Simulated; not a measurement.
# Ti_In in In2O3 (R-3c), charge +1, part 2 of 2

How does the lattice of In2O3 (R-3c) respond to Ti_In at charge +1, and which states lie at the filling edge? The model is a cell of 80 host atoms with 1 In taken out and 1 Ti put in.

Plane-wave PAW DFT, r2SCAN; relaxation and single points of a defect supercell at fixed charge in a uniform background.

So far: Set-up; Geometry, r2SCAN.

### Step 3. Levels and charges at this geometry

Level of this step: plane-wave PAW DFT, r2SCAN; single point of a charged defect supercell on the structure relaxed with r2SCAN; PAW set soft_1.

The relaxed structure is kept and the sampling changed to a 2×2×2 shifted mesh. This run also reports how far each state near the gap is spread.

The sampling is now a 2×2×2 shifted mesh.

qp1.point/input.yaml reads:

```yaml
crystal:
  checkpoint: "../qp1.relax.run"
  host: checkpoint
total_charge: 1
basis:
  ecutwfc: 500
  xc_grid: 2
hamiltonian:
  xc: r2scan
  pseudopotentials: { kind: paw, paw: { folder: soft_1 } }
kpoints:
  mp_grid: { grid: [2, 2, 2], shift: [0.5, 0.5, 0.5] }
scf:
  occupations: { method: fermi_dirac, width: 0.01 }
  max_iter: 80
output:
  forces: true
  eigenvalues: true
  charged_corrections:
    epsilon: [5.22, 5.22, 4.98]
    static_epsilon: [12.14, 12.14, 15.15]
    defect_position: [0.428533, 0.428533, 0.428533]
  eigenstates: { localisation: true }
  populations: true
  band_densities: [{ bands: [v1, v1] }, { bands: [c1, c1] }]
  write_density: true
  write_potential: true
  volumetric_format: npy
checkpoint:
  read: "../qp1.relax.run"
  write: "../qp1.point.run"
  compress: false
  write_wavefunctions: false
  write_every: 100000
```

The run is started by

```
$ dft run input.yaml --threads 4 --pin off --max-ram 15073MiB --backend cpu --events-out ev --progress --plain --runs-dir out
```

Numbers of over 12 decimals in the logs are rounded to 6 here.

The log of the run:

```text
[...]
Warning: the atoms were moved onto the symmetric positions of the space group found under crystal.symmetry.tolerance 1.0e-5 (fractional; [...]
Warning: checkpoint.read: the run can stay near the saved state's solution: 56 site(s) moved relative to the saved geometry (max |Δs| = 7.166e-6 fractional); [...]
crystal.checkpoint: the structure is that of <dir>, a `relax` run, at its step 6: its result, under r2scan at a charge of 1 e; 80 atoms read, 0 with a starting moment; crystal.structure_sha256 for this input is
[...]
Crystal: 80 atoms, lattice volume = 1020.616 Å³
Basis set: ecut = 500 eV, 25859 PW (Γ), exchange–correlation on 180×180×180 points (8 copies of the dense FFT grid, shifted against one another)
Bands: 431, of which v1, the nominal top of the filled ones, is band 351 counted from 1 (350 counted from 0)
Symmetry: 3 space group operations
[...]
k-points: 2 of 8 (time reversal used)
[...]
SCF iter   7: F=-203800.712305 eV  HF=-203800.712305 eV  |F-HF|=6.14e-9  |Δ(HF+E_count)|=   8.39e-8  Δρ=1.60e-6  dr2=3.02e-8  dr2_τ=2.91e-9  ethr=1.42e-11  ⟨swp⟩=6.5  Hψ=4836  notcnv=0
SCF 1 converged in 7 iterations: F = -203800.712305 eV  dr2 = 3.02e-8
[...]
SCF converged after 7 iterations
Free energy (F): -203800.712305 eV
[...]
Internal energy: -203800.712305 eV  (E = F + TS)
E sigma→0 (E₀):  -203800.712305 eV
Fermi energy:    9.559320 eV
[...]
--- Forces (eV/Å), atoms counted from 1 ---
  atom   1  In     0.00000000     0.00000000     0.00064746
  atom   2  Ti     0.00000000    -0.00000000    -0.00830367
  [... 13 atoms left out ...]
  atom  16  O     -0.01797630     0.02486554    -0.00759285
  [... 2 atoms left out ...]
  atom  19  O     -0.00824706    -0.00535193     0.01280329
  [... 7 atoms left out ...]
  atom  27  O      0.03052233     0.00313516    -0.00759285
  atom  28  O     -0.00051137     0.00981813     0.01280329
  [... 16 atoms left out ...]
  atom  45  O     -0.01254604    -0.02800070    -0.00759285
  [... 4 atoms left out ...]
  atom  50  O      0.00875843    -0.00446620     0.01280329
  [... 3 atoms left out ...]
  atom  54  In    -0.00242923    -0.00179566     0.00527012
  [... 9 atoms left out ...]
  atom  64  In     0.00276970    -0.00120594     0.00527012
  [... 16 atoms left out ...]
  max |Σ_I F_I| component: 8.73e-4 eV/Å
[...]
F Makov-Payne    = n/a  (the rows are of the electrons' constant alone; dft place-levels tells what screens the charge)
[...]
--- Band table (eV) ---
[...]
--- Löwdin populations: 80 sites ---
  site symbol       q [e]
     0     In     11.7488
     1     Ti     10.4179
  [... 13 atoms left out ...]
    15      O      6.7842
  [... 2 atoms left out ...]
    18      O      6.7242
  [... 7 atoms left out ...]
    26      O      6.7842
    27      O      6.7242
  [... 16 atoms left out ...]
    44      O      6.7842
  [... 4 atoms left out ...]
    49      O      6.7242
  [... 3 atoms left out ...]
    53     In     11.7442
  [... 9 atoms left out ...]
    63     In     11.7442
  [... 16 atoms left out ...]
  spilling = 0.003636 (of n_electrons = 702.000000)
--- Band densities, each state counted as filled ---
  window                                       electrons  max residual (eV)  cut levels
  bands: [v1, v1]                               2.000000             2.0e-9           0
  bands: [c1, c1]                               2.000000             2.7e-5           0
```

Wall time 1.7 min (4 threads of Arm Neoverse V2, shared host); peak memory 5.5 GiB; 6.9 min of CPU time.

Under r2SCAN at a 2×2×2 shifted mesh the largest force component on this structure is 0.03 eV/Å.

States next to the filling edge at the first k-point, on the run's own zero (eigenstates.tsv). The participation number counts the atoms that a state is spread over, of 80; bands count from 0.

```
spin  band  energy (eV)  occupation  participation  largest share on  share
both   345        8.329        2.00           47.8               O16   0.04
both   346        8.338        2.00           39.9               O20   0.05
both   347        8.361        2.00           43.1               O15   0.04
both   348        8.374        2.00           48.0               O17   0.03
both   349        8.375        2.00           40.1               O38   0.04
both   350        8.391        2.00           34.5               O38   0.05
both   351       10.710        0.00           79.4              In71   0.01
both   352       12.142        0.00            3.3               Ti2   0.55
both   353       12.237        0.00            1.9               Ti2   0.72
both   354       12.246        0.00            1.9               Ti2   0.73
both   355       12.627        0.00           22.1               Ti2   0.19
```

Under r2SCAN at the first k-point of a 2×2×2 shifted mesh, the highest filled state is spread over 34 of 80 atoms, and the lowest empty one, 2.32 eV above it, is spread over 79 of 80 atoms.

Valence electrons by atom (Löwdin), nearest atoms first, with the excess over far atoms of the same element, which can also hold differences between inequivalent host sites (the log counts sites from 0):

```
atom  distance from the centre (Å)  electrons  excess
 Ti2                          0.02     10.418       -
 O50                          1.88      6.724  -0.055
 O28                          1.89      6.724  -0.055
 O19                          1.89      6.724  -0.055
 O45                          2.17      6.784   0.005
 O16                          2.17      6.784   0.005
 O27                          2.17      6.784   0.005
 In1                          3.13     11.749   0.015
```

Smooth density of the highest filled band in the bc plane at fractional x = 0.429, through the centre, with atoms of Ti and O and In within 0.45 Å of it.

Ten steps, logarithmic in the rise over the least value, from '0' (0.00 × 1e-2 Å⁻³) to '9' (4.48 × 1e-2 Å⁻³), each cell a mean:
```
000014688632444200001367632012320
000001355531355420111124431002442
101211012210024432354311110000232
002343100001210111478752000122100
002465410012332001369984100144420
001466520001343100136886300135642
100134431000133210013565310014553
100001211000012210000123210001233
100011000000000000011111000000011
000123320000000000023332000000000
000024542000000000024664210000000
000014664100000000013577431001000
000013576300000000001356542024420
000001245310011100000023332113553
212321011100001000121100111000344
013554200001110000244310000010000
013587520012432000257520000122100
001478741002454210135530000023320
000135642000244320002221000013331
100002322000012210000000000001222
000000000000000000000010000000000
000111110000000000001222100000110
000233443100000000013454320000011
000135787410000000013577432000000
```
Columns run along b (11.6 Å), rows up along c (11.6 Å). Atoms in or near the plane, at fractional coordinates: Ti at (0.43, 0.43), O at (0.12, 0.28), In at (0.43, 0.93), O at (0.13, 0.77), In at (0.93, 0.43), O at (0.60, 0.30), In at (0.93, 0.93), O at (0.63, 0.77).

Smooth density of the lowest empty band in the bc plane at fractional x = 0.429, through the centre, with atoms of Ti and O and In within 0.45 Å of it.

Values in units of 1e-2 Å⁻³, 13 rows by 16 columns, each cell a mean:
```
0.3 0.1 0.1 0.2 0.1 0.2 0.0 0.1 0.2 0.1 0.1 0.3 0.1 0.2 0.0 0.1
0.2 0.1 0.1 0.1 0.1 0.1 0.2 0.1 0.2 0.1 0.1 0.1 0.1 0.1 0.2 0.1
0.2 0.3 0.8 0.1 0.3 0.1 0.1 0.2 0.2 0.3 0.9 0.2 0.3 0.1 0.1 0.2
0.1 0.1 0.2 0.1 0.2 0.2 0.1 0.1 0.1 0.1 0.2 0.1 0.2 0.2 0.1 0.0
0.1 0.2 0.1 0.1 0.1 0.1 0.1 0.1 0.1 0.2 0.1 0.1 0.1 0.2 0.1 0.1
0.1 0.1 0.1 0.1 0.1 0.1 0.1 0.1 0.1 0.1 0.1 0.2 0.1 0.2 0.2 0.1
0.2 0.1 0.1 0.6 0.1 0.4 1.7 0.3 0.1 0.1 0.1 0.5 0.2 0.3 0.2 0.2
0.2 0.1 0.1 0.1 0.1 0.2 1.9 2.4 0.3 0.1 0.1 0.1 0.1 0.2 0.0 0.0
0.2 0.2 0.3 0.1 0.2 0.1 0.2 0.8 0.3 0.2 0.3 0.1 0.2 0.1 0.1 0.2
0.1 0.1 0.6 0.1 0.2 0.2 0.1 0.1 0.1 0.1 0.6 0.1 0.3 0.2 0.1 0.1
0.1 0.2 0.1 0.1 0.1 0.2 0.1 0.0 0.1 0.2 0.1 0.0 0.2 0.2 0.1 0.1
0.1 0.2 0.1 0.1 0.1 0.1 0.1 0.1 0.1 0.1 0.1 0.1 0.1 0.2 0.1 0.1
0.2 0.1 0.2 0.5 0.1 0.3 0.3 0.2 0.1 0.1 0.2 0.6 0.1 0.3 0.3 0.2
```
Columns run along b (11.6 Å), rows up along c (11.6 Å). Atoms in or near the plane, at fractional coordinates: Ti at (0.43, 0.43), O at (0.12, 0.28), In at (0.43, 0.93), O at (0.13, 0.77), In at (0.93, 0.43), O at (0.60, 0.30), In at (0.93, 0.93), O at (0.63, 0.77).

Electrostatic potential energy in the bc plane at fractional x = 0.429, through the centre, with atoms of Ti and O and In within 0.45 Å of it. With pseudopotentials it is smooth inside the atoms' cores, unlike the true potential.

Ten even steps from '0' (-26 eV) to '9' (15 eV), each cell a mean:
```
799999745873000268999995478610003
489999999985100026999999999730000
268999999998510004899999999973000
478768887789874235876788778898632
888512776568898878872148756789988
999842487557889999996327865688999
999998898877899999999989987789999
998899999988999999989999999899999
998889999999999999988899999999999
999888999999999999998889999999999
999997679988889999999866899878899
999998325875335899999941488632368
899999744773000269999985478610014
489999999985100027999999999730000
269999999998510004889999899973000
478668887789874235622688778898632
888412676568898888830158656789988
999842587667889999985368865688999
999998898877899999999999987789999
998899999998999999989999999899999
998889999999999999988899999999999
999888999999999999998889999999999
999997579988789999999855899878899
999996226875335799999841488632368
```
Columns run along b (11.6 Å; values clipped at the 3rd and 97th percentile), rows up along c (11.6 Å). Atoms in or near the plane, at fractional coordinates: Ti at (0.43, 0.43), O at (0.12, 0.28), In at (0.43, 0.93), O at (0.13, 0.77), In at (0.93, 0.43), O at (0.60, 0.30), In at (0.93, 0.93), O at (0.63, 0.77).

### Step 4. What came out

```json
{
  "charge": "+1",
  "total moment": "none, the run has no spin polarisation",
  "energy gained in the first finished relaxation of this state as set up": "2.64 eV, from the randomly displaced start",
  "largest displacement from the ideal sites": "0.25 Å",
  "neighbours of Ti2": "O 1.90, O 1.90, O 1.90, O 2.16, O 2.16, O 2.16 Å",
  "move of Ti2 off its site": "0.02 Å",
  "highest filled state at the first k-point": "spread over 34 of 80 atoms",
  "lowest empty state at the first k-point": "2.32 eV above it, spread over 79 of 80 atoms"
}
```

In words: At charge +1 the cell relaxes by 2.64 eV from its start (a figure that depends in part on that start) in its first finished relaxation; after the last one (r2SCAN) atoms stand up to 0.25 Å from the ideal sites; at the first k-point the highest filled state is spread over 34 of 80 atoms and the lowest empty one lies 2.32 eV above it. The energy fell by 2.645 eV from the randomly displaced start; against the sites as typed, O19 ends farthest off, by 0.25 Å, once the mean shift is taken out. What this leaves open: r2SCAN makes the gap too small and tends to spread out bound carriers; spin–orbit coupling, which can matter with heavy atoms, is left out.

[Logs are printed without paths, hosts, clocks, repeated set-up lines and the standing remarks that a program may print on its own settings, such as how far it seeks lower states.]

[Hosts, paths, dates, database ids (printed as entryN), source tags and the programs' standing remarks are cut or masked in the printed files.]

[A defect's name tells the site on which it was built; relaxed atoms can leave that site.]

[For some hosts the program warned that the k-mesh of the response run may be too coarse for force constants and the static dielectric constant; such warnings are not shown here.]
